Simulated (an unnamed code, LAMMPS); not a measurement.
## Glassy 57SiO2-27Al2O3-16BaO (mol %) (149 atoms): a reference run and its variants

Density of this cell: 2.89 g/cm³. The cell holds 149 atoms: 25 Si, 24 Al, 7 Ba and 93 O. Its edges and angles: a = 12.979 Å, b = 12.979 Å, c = 12.979 Å, α = 90.0°, β = 90.0°, γ = 90.0°. 149 atoms (25 Si, 24 Al, 7 Ba, 93 O) placed at random at 2.88 g/cm³, melted at 4000 K for 10 ps at fixed volume with the Morse and Coulomb pair potential with partial charges (Pedone, Malavasi, Menziani, Cormack and Segre, J. Phys. Chem. B 110, 11780 (2006)). Quenched from 4000 K to 300 K at 25 K/ps and fixed volume, held 5 ps.

Geometry: as built.

Reference run: Kohn-Sham DFT, PBE, PAW (set soft_2), plane waves (unnamed code), cutoff 420 eV, Γ point, fixed occupations.

| Item | Value |
| --- | --- |
| r.m.s. force component | 1.166 eV/Å |
| pressure | 3.119 GPa |
| gap (highest filled to lowest empty level) | 2.606 eV |
| SCF cycles | 10 |
| time | 54 s on 4 threads of Arm Neoverse V2, shared host |

Variants, in no order:
A. functional RPBE
B. functional LDA
C. dispersion D3(BJ)+ATM
D. functional BLYP

Q: Order the variants from the smallest to the largest r.m.s. change of the forces.

C, D, A, B.

```tsv
variant	Δ force, r.m.s. (meV/Å)	share of r.m.s. force (%)
C. dispersion D3(BJ)+ATM	11.7	1.01
D. functional BLYP	38.9	3.34
A. functional RPBE	60.3	5.17
B. functional LDA	150	12.8
```

[Logs are printed without paths, hosts, clocks, repeated set-up lines and the standing remarks that a program may print on its own settings, such as how far it seeks lower states.]

[Hosts, paths, dates, database ids (printed as entryN), source tags and the programs' standing remarks are cut or masked in the printed files.]
